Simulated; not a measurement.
# AlN (F-43m): phonons and vibrational spectra

How does AlN (F-43m) vibrate, and is this structure a minimum?

Main program and level: unnamed code; DFT LDA, scalar-relativistic, plane waves, PAW.

## 1. Set-up

It takes space group F-43m (No. 216, cubic). Conventional cell: a = 4.368 Å, b = 4.368 Å, c = 4.368 Å, α = 90.00°, β = 90.00°, γ = 90.00°. Nearest to Al lie 4 N at 1.89 Å. N has 4 Al at 1.89 Å nearest. Farther neighbours and most contacts between anions are not listed.

## 2. Relaxation

The cell and atoms are relaxed, since residual forces and stress would shift the frequencies.

File input.yaml:

```yaml
crystal:
  lattice:
    - [0.0, 2.1839935596, 2.1839935596]
    - [2.1839935596, 0.0, 2.1839935596]
    - [2.1839935596, 2.1839935596, 0.0]
  atoms:
    - { symbol: Al, position: [0.0, 0.0, 0.0] }
    - { symbol: "N", position: [0.75, 0.75, 0.75] }
kpoints:
  mp_grid: { grid: [8, 8, 8] }
hamiltonian:
  xc: lda
scf:
  occupations: { method: gaussian, width: 0.02 }
output:
  forces: true
  stress: true
  eigenvalues: true
relax:
  adjacent_minimum: "off"
  f_tol: 0.005
  max_steps: 80
  cell: { stress_tol: 0.05 }
```

The run is started by

```
dft run input.yaml --threads 4 --pin off --max-ram 7168MiB --backend cpu --events-out ev --progress --plain --runs-dir out
```

Numbers of over 12 decimals in the logs are rounded to 6 here.

What it wrote:

```text
Engine: dft, aarch64-unknown-linux-gnu
Pseudopotentials: kind: paw
Pseudopotential: Al, paw, valence charge 3, recommended cutoff 420 eV (normal), Al.paw
Pseudopotential: N, paw, valence charge 5, recommended cutoff 420 eV (normal), N.paw
Functional definition: SPW92
  exchange = slater_x
  correlation = pw_c
Crystal: 2 atoms, lattice volume = 20.835 Å³
Basis set: ecut = 420 eV, 411 PW (Γ)
Bands: 8, of which v1, the nominal top of the filled ones, is band 4 counted from 1 (3 counted from 0)
Symmetry: 24 space group operations
Space group: F-43m (ITA 216), of the structure as read, at distance tolerance 2.8e-5 Å
k-points: 29 of 512 (time reversal used)
Non-local potential: Al, projectors of the file, l = 0: 2, l = 1: 2, l = 2: 1
Non-local potential: N, projectors of the file, l = 0: 2, l = 1: 2, l = 2: 1
PAW form: soft (Blöchl's): semilocal exchange-correlation on the pseudo side does not see the compensation charge
PAW frozen core: Al, regenerated for the run's functional, and the local potential with it (the file was generated under x = pbe(κ = 0.804, μ = 0.219515), c = pbe(β = 0.066725))
PAW frozen core: N, regenerated for the run's functional, and the local potential with it (the file was generated under x = pbe(κ = 0.804, μ = 0.219515), c = pbe(β = 0.066725))
PAW one-centre angular grid: Al, 110 points (default); XC on 64 Gauss nodes
PAW one-centre angular grid: N, 110 points (default); XC on 64 Gauss nodes
Initial density: superposition of atomic densities (neutral atoms: chi_scale 0, normalization atom), corrected by the library's trained network
Initial wavefunctions: pseudopotential atomic-orbital guess
Functional: x = slater, c = lda
SCF iter   1: F=—  HF=-889.813203 eV  |F-HF|=—  |Δ(HF+E_count)|=         —  Δρ=8.84e-3  dr2=1.86e-2  ethr=1.77e-3  ⟨swp⟩=5.2  Hψ=1747  notcnv=0
preconditioner: auto → none  [insulator: Δε(μ)=3.108 eV  Ē_g=15.146 eV  σ=0.020 eV  W_gap=1.00  n_scr=0 (ndim 8)  ℏωp=23.0 eV  f_vac=0.000  D(μ)=0.00/eV (n_scr^D=0)  ε∞_Penn≈3.3]
SCF iter   2: F=—  HF=-889.808415 eV  |F-HF|=—  |Δ(HF+E_count)|=   4.79e-3  Δρ=4.86e-3  dr2=2.78e-3  ethr=2.33e-4  ⟨swp⟩=2.4  Hψ=612  notcnv=0
SCF iter   3: F=—  HF=-889.807521 eV  |F-HF|=—  |Δ(HF+E_count)|=   8.94e-4  Δρ=1.48e-3  dr2=1.81e-4  ethr=3.47e-5  ⟨swp⟩=2.6  Hψ=434  notcnv=0
SCF iter   4: F=—  HF=-889.807438 eV  |F-HF|=—  |Δ(HF+E_count)|=   8.34e-5  Δρ=1.07e-4  dr2=8.77e-7  ethr=2.26e-6  ⟨swp⟩=2.0  Hψ=320  notcnv=0
SCF iter   5: F=—  HF=-889.807438 eV  |F-HF|=—  |Δ(HF+E_count)|=   6.65e-7  Δρ=6.07e-6  dr2=3.10e-9  ethr=1.10e-8  ⟨swp⟩=2.0  Hψ=277  notcnv=0
SCF iter   6: F=-889.807438 eV  HF=-889.807438 eV  |F-HF|=6.14e-12  |Δ(HF+E_count)|=  8.15e-10  Δρ=6.57e-7  dr2=2.90e-11  ethr=3.88e-11  ⟨swp⟩=1.5  Hψ=685  notcnv=0
SCF 1 converged in 6 iterations: F = -889.807438 eV  dr2 = 2.90e-11
  greatest PAW one-centre occupation: 0.781 electrons in one spin orbital (limit 2), on the N atom at site 1 (counted from 0), in its partial waves of l = 0
relax step   1: F+E_penalty+E_count = -889.80743817 eV  Δ(F+E_penalty+E_count) = +0.000e0 eV  max|allowed force component| = 1.897e-16 eV/Å  Δτ_max = 0.0000 Å  P = -3.604 GPa  Ω = 20.835 Å³  (6 SCF iters, dr2 threshold 1.00e-7 eV, accepted)
Crystal: 2 atoms, lattice volume = 20.653 Å³
Initial density: handed on by an earlier stage of this run
Initial wavefunctions: those handed on with the density
iter 1 solved again at ethr=1.28e-5 eV; its pass at ethr=3.10e-3 eV (dr2=1.02e-3 eV) is discarded
SCF iter   1: F=—  HF=-889.811600 eV  |F-HF|=—  |Δ(HF+E_count)|=         —  Δρ=2.11e-3  dr2=1.04e-3  ethr=1.28e-5  ⟨swp⟩=1.0  Hψ=1886  notcnv=0
preconditioner: auto → none  [insulator: Δε(μ)=3.280 eV  Ē_g=15.316 eV  σ=0.020 eV  W_gap=1.00  n_scr=0 (ndim 8)  ℏωp=23.1 eV  f_vac=0.000  D(μ)=0.00/eV (n_scr^D=0)  ε∞_Penn≈3.3]
SCF iter   2: F=—  HF=-889.811325 eV  |F-HF|=—  |Δ(HF+E_count)|=   2.75e-4  Δρ=1.03e-3  dr2=1.58e-4  ethr=1.28e-5  ⟨swp⟩=2.2  Hψ=437  notcnv=0
SCF iter   3: F=—  HF=-889.811273 eV  |F-HF|=—  |Δ(HF+E_count)|=   5.20e-5  Δρ=1.84e-4  dr2=4.85e-6  ethr=1.98e-6  ⟨swp⟩=2.6  Hψ=338  notcnv=0
SCF iter   4: F=-889.811270 eV  HF=-889.811270 eV  |F-HF|=5.57e-9  |Δ(HF+E_count)|=   3.85e-6  Δρ=1.32e-5  dr2=1.71e-8  ethr=2.50e-9  ⟨swp⟩=3.0  Hψ=963  notcnv=0
SCF 2 converged in 4 iterations: F = -889.811270 eV  dr2 = 1.71e-8
relax step   2: F+E_penalty+E_count = -889.81126958 eV  Δ(F+E_penalty+E_count) = -3.831e-3 eV  max|allowed force component| = 1.411e-16 eV/Å  Δτ_max = 0.0000 Å  P = -1.794 GPa  Ω = 20.653 Å³  energy of the carried Pulay correction = +7.576e-4 eV  (4 SCF iters, dr2 threshold 2.00e-7 eV, accepted)
Crystal: 2 atoms, lattice volume = 20.475 Å³
iter 1 solved again at ethr=1.24e-5 eV; its pass at ethr=3.10e-3 eV (dr2=9.96e-4 eV) is discarded
SCF iter   1: F=—  HF=-889.813315 eV  |F-HF|=—  |Δ(HF+E_count)|=         —  Δρ=2.09e-3  dr2=1.01e-3  ethr=1.24e-5  ⟨swp⟩=1.0  Hψ=1883  notcnv=0
preconditioner: auto → none  [insulator: Δε(μ)=3.284 eV  Ē_g=15.400 eV  σ=0.020 eV  W_gap=1.00  n_scr=0 (ndim 8)  ℏωp=23.2 eV  f_vac=0.000  D(μ)=0.00/eV (n_scr^D=0)  ε∞_Penn≈3.3]
SCF iter   2: F=—  HF=-889.813044 eV  |F-HF|=—  |Δ(HF+E_count)|=   2.70e-4  Δρ=1.01e-3  dr2=1.50e-4  ethr=1.24e-5  ⟨swp⟩=2.2  Hψ=438  notcnv=0
SCF iter   3: F=—  HF=-889.812994 eV  |F-HF|=—  |Δ(HF+E_count)|=   5.00e-5  Δρ=1.83e-4  dr2=4.75e-6  ethr=1.87e-6  ⟨swp⟩=2.6  Hψ=338  notcnv=0
SCF iter   4: F=-889.812990 eV  HF=-889.812990 eV  |F-HF|=5.70e-9  |Δ(HF+E_count)|=   3.82e-6  Δρ=1.34e-5  dr2=1.74e-8  ethr=2.50e-9  ⟨swp⟩=2.9  Hψ=966  notcnv=0
SCF 3 converged in 4 iterations: F = -889.812990 eV  dr2 = 1.74e-8
  greatest PAW one-centre occupation: 0.782 electrons in one spin orbital (limit 2), on the N atom at site 1 (counted from 0), in its partial waves of l = 0
relax step   3: F+E_penalty+E_count = -889.81299029 eV  Δ(F+E_penalty+E_count) = -1.721e-3 eV  max|allowed force component| = 1.133e-16 eV/Å  Δτ_max = 0.0000 Å  P = +0.042 GPa  Ω = 20.475 Å³  energy of the carried Pulay correction = +1.502e-3 eV  (4 SCF iters, dr2 threshold 2.00e-7 eV, accepted)
[...]
relax step   4: F+E_penalty+E_count = -889.81154916 eV  Δ(F+E_penalty+E_count) = +1.441e-3 eV  max|allowed force component| = 1.156e-16 eV/Å  Δτ_max = 0.0000 Å  P = -0.070 GPa  Ω = 20.475 Å³  stress off target by 7.01e-2 GPa  SCF on the basis re-selected at this cell (its energy is not comparable with the rows above)  (5 SCF iters)
[...]
relax step   5: F+E_penalty+E_count = -889.81157902 eV  Δ(F+E_penalty+E_count) = -2.986e-5 eV  max|allowed force component| = 1.388e-16 eV/Å  Δτ_max = 0.0000 Å  P = -0.001 GPa  Ω = 20.469 Å³  energy of the carried Pulay correction = +2.839e-5 eV  (3 SCF iters, dr2 threshold 1.23e-8 eV, accepted)
iter 1 solved again at ethr=5.76e-8 eV; its pass at ethr=3.10e-3 eV (dr2=4.61e-6 eV) is discarded
SCF iter   1: F=—  HF=-889.811579 eV  |F-HF|=—  |Δ(HF+E_count)|=         —  Δρ=7.01e-6  dr2=6.78e-9  ethr=5.76e-8  ⟨swp⟩=3.0  Hψ=2377  notcnv=0
preconditioner: auto → none  [insulator: Δε(μ)=3.252 eV  Ē_g=15.388 eV  σ=0.020 eV  W_gap=1.00  n_scr=0 (ndim 8)  ℏωp=23.2 eV  f_vac=0.000  D(μ)=0.00/eV (n_scr^D=0)  ε∞_Penn≈3.3]
SCF iter   2: F=—  HF=-889.811579 eV  |F-HF|=—  |Δ(HF+E_count)|=   1.40e-7  Δρ=3.44e-6  dr2=1.35e-9  ethr=8.47e-11  ⟨swp⟩=1.9  Hψ=283  notcnv=0
SCF iter   3: F=—  HF=-889.811579 eV  |F-HF|=—  |Δ(HF+E_count)|=   1.07e-9  Δρ=1.02e-6  dr2=2.06e-10  ethr=1.69e-11  ⟨swp⟩=2.5  Hψ=324  notcnv=0
SCF iter   4: F=-889.811579 eV  HF=-889.811579 eV  |F-HF|=1.82e-12  |Δ(HF+E_count)|=  6.14e-11  Δρ=1.58e-7  dr2=3.54e-12  ethr=1.00e-12  ⟨swp⟩=3.4  Hψ=935  notcnv=0
SCF 6 converged in 4 iterations: F = -889.811579 eV  dr2 = 3.54e-12
relax step   6: F+E_penalty+E_count = -889.81157902 eV  Δ(F+E_penalty+E_count) = -5.447e-10 eV  max|allowed force component| = 1.318e-16 eV/Å  Δτ_max = 0.0000 Å  P = -0.001 GPa  Ω = 20.469 Å³  stress off target by 6.19e-4 GPa  SCF on the basis re-selected at this cell (its energy is not comparable with the rows above)  (4 SCF iters)
basis re-selected at this cell: Δ(F+E_penalty+E_count) = -5.447e-10 eV, ΔP = +0.000 GPa vs the last step (what re-selecting the basis moved, of the pressure what is left beyond the Pulay correction that the steps carried, after the strain that the cell walked since its last selection, with what the two solves' SCF thresholds leave and, on support functions, any second-order correction that the steps lacked; it is no  [...]
SCF converged after 4 iterations
Free energy (F): -889.811579 eV
Harris-Foulkes:  -889.811579 eV  (|F-HF|=1.82e-12)
Internal energy: -889.811579 eV  (E = F + TS)
E sigma→0 (E₀):  -889.811579 eV
Fermi energy:    8.488245 eV
--- Per-component energies (eV) ---
  E_band       = 14.570681
  E_kinetic    = 159.559132
  E_local      = -221.803044  (includes V_loc(G=0)·N_el)
  E_nonlocal   = 57.685002
  E_hartree    = 75.840561
  E_xc         = -100.757923
  E_vxc        = -107.781764  (∫ρ·V_xc dr)
  E_paw        = -562.109949  (= ΣΔE_a)
  E_vpaw       = -24.769879  (= ΣTr[D̂ρ^β])
  E_aug_tail   = 0.000090  (compensation charges beyond the density's cutoff)
  E_ewald      = -298.361208
  E_core_change = 0.135761  (= ΣΔE_core)
  E_smearing   = -0.000000  (= −TS)
  E_closure    = -0.000000  (closes the sum)
  Σ components = -889.811579   (vs F -889.811579, Δ=0.00e0)
--- Forces (eV/Å), atoms counted from 1 ---
  atom   1  Al    -0.00000000     0.00000000     0.00000000
  atom   2  N     -0.00000000    -0.00000000    -0.00000000
  max |Σ_I F_I| component: 1.25e-16 eV/Å
--- Stress (GPa, compression-positive) ---
       -0.000619       0.000000      -0.000000
        0.000000      -0.000619       0.000000
       -0.000000       0.000000      -0.000619
  P = ⅓ Tr σ = -0.0006 GPa (-0.006 kbar)
--- Band table (eV; the first three rows and the last of 29) ---
  k-point 0: bands = ["-8.0566", "6.8621", "6.8621", "6.8621", "11.2501", "19.3951", "19.3951", "19.3951"]
  k-point 1: bands = ["-7.8200", "5.6892", "6.7833", "6.7833", "12.1644", "18.8295", "19.5663", "19.5663"]
  k-point 2: bands = ["-7.1674", "3.5793", "6.6045", "6.6045", "13.4410", "17.8314", "19.1411", "19.1411"]
  k-point 28: bands = ["-5.1507", "3.0285", "3.3331", "4.1063", "12.8668", "18.2020", "18.8665", "19.0893"]
--- Relaxed structure (4 steps of the walk, 4 accepted, 2 SCFs on fresh bases) ---
  F+E_penalty+E_count = -889.81157902 eV   max|allowed force component| = 1.318e-16 eV/Å   (the final SCF, on the basis selected at the relaxed cell)
  cell:  # Å, volume = 20.4685 Å³
    - [0, 2.171128, 2.171128]
    - [2.171128, 0, 2.171128]
    - [2.171128, 2.171128, 0]
  atoms:
    - { symbol: Al, position: [0, 0, 0] }
    - { symbol: N, position: [0.75, 0.75, 0.75] }
```

It took 2.7 s on 4 threads of Arm Neoverse N1, shared host; peak memory 0.27 GiB; 7.9 s of CPU time.

The steps of the relaxation:

```tsv
step	energy less that of the first step (eV)	largest force component (eV/Å)	pressure (GPa)	volume (Å³)
1	0.0000	0.0000	-3.60	20.83
2	-0.0038	0.0000	-1.79	20.65
3	-0.0056	0.0000	0.04	20.48
4*	-0.0041	0.0000	-0.07	20.48
5	-0.0041	0.0000	0.00	20.47
6*	-0.0041	0.0000	0.00	20.47
```

Relaxation steps marked * repeat the geometry before them on a plane-wave basis chosen anew for their cell, so energy and pressure can jump there.

The run keeps the 24 symmetry operations that it works with, so distortions that break them were not tested.

```tsv
conventional cell, symmetrised	before	after	change
a (Å)	4.368	4.342	-0.6 %
b (Å)	4.368	4.342	-0.6 %
c (Å)	4.368	4.342	-0.6 %
volume (Å³/atom)	10.42	10.23	-1.8 %
```

Final coordinates:

```cif
data_structure
_symmetry_space_group_name_H-M 'P 1'
_symmetry_Int_Tables_number 1
_cell_length_a 3.0704
_cell_length_b 3.0704
_cell_length_c 3.0704
_cell_angle_alpha 60.000
_cell_angle_beta 60.000
_cell_angle_gamma 60.000
_cell_volume 20.47
loop_
_atom_site_label
_atom_site_type_symbol
_atom_site_fract_x
_atom_site_fract_y
_atom_site_fract_z
_atom_site_occupancy
Al1 Al 0.00000 0.00000 0.00000 1
N2 N 0.75000 0.75000 0.75000 1
```

Numbers from this step:

```yaml
pressure: -6.19e-4 GPa
gap_on_the_k_mesh: 3.252 eV
volume_per_atom: 10.23 Å³
direct_gap_on_mesh: 4.388 eV
```

In this step the volume went from 10.42 to 10.23 Å³/atom.

## 3. Tight relaxation

Phonons need a cell at rest on their own settings, so the relaxation is repeated with tight tolerances on forces and stress, using the mesh and the filling of the phonon run that follows.

input.yaml, the sections that differ from step 2:

```yaml
crystal:
  lattice:
    - [0.0, 2.1711276015, 2.1711276015]
    - [2.1711276015, 0.0, 2.1711276015]
    - [2.1711276015, 2.1711276015, 0.0]
  atoms:
    - { symbol: Al, position: [0.0, 0.0, 0.0] }
    - { symbol: "N", position: [0.75, 0.75, 0.75] }
scf:
  occupations: { method: fixed }
relax:
  adjacent_minimum: "off"
  f_tol: 0.001
  max_steps: 60
  cell: { stress_tol: 0.01 }
# kpoints, hamiltonian, output: as in step 2
```

What it wrote:

```text
[...]
Crystal: 2 atoms, lattice volume = 20.469 Å³
Basis set: ecut = 420 eV, 411 PW (Γ)
Bands: 8, of which v1, the nominal top of the filled ones, is band 4 counted from 1 (3 counted from 0)
Symmetry: 24 space group operations
[...]
k-points: 29 of 512 (time reversal used)
[...]
P = ⅓ Tr σ = -0.0006 GPa (-0.006 kbar)
--- Band table (eV; the first three rows and the last of 29) ---
[...]
--- Relaxed structure (1 steps of the walk, 1 accepted, 1 SCFs on fresh bases) ---
[...]
cell:  # Å, volume = 20.4685 Å³
    - [0.0, 2.1711276015, 2.1711276015]
    - [2.1711276015, 0.0, 2.1711276015]
    - [2.1711276015, 2.1711276015, 0.0]
  atoms:
    - { symbol: Al, position: [0.0, 0.0, 0.0] }
    - { symbol: N, position: [0.75, 0.75, 0.75] }
[key lines of the parts left out:]
SCF converged after 4 iterations
Free energy (F): -889.811579 eV
Fermi energy:    6.862143 eV
```

Elapsed: 1 s, on 4 threads; peak memory 0.26 GiB; 2.8 s of CPU time.

Little changed from the start: no atom moved by 0.005 Å and no cell edge by 0.1 %.

Numbers from this step:

- pressure: -6.33e-4 GPa

The forces vanish by symmetry and the pressure is -0.001 GPa, within the tolerances set. The cell now holds 10.23 Å³/atom.

[end of part 1 of 3]

[Logs are printed without paths, hosts, clocks, repeated set-up lines and the standing remarks that a program may print on its own settings, such as how far it seeks lower states.]

[Hosts, paths, dates, database ids (printed as entryN), source tags and the programs' standing remarks are cut or masked in the printed files.]
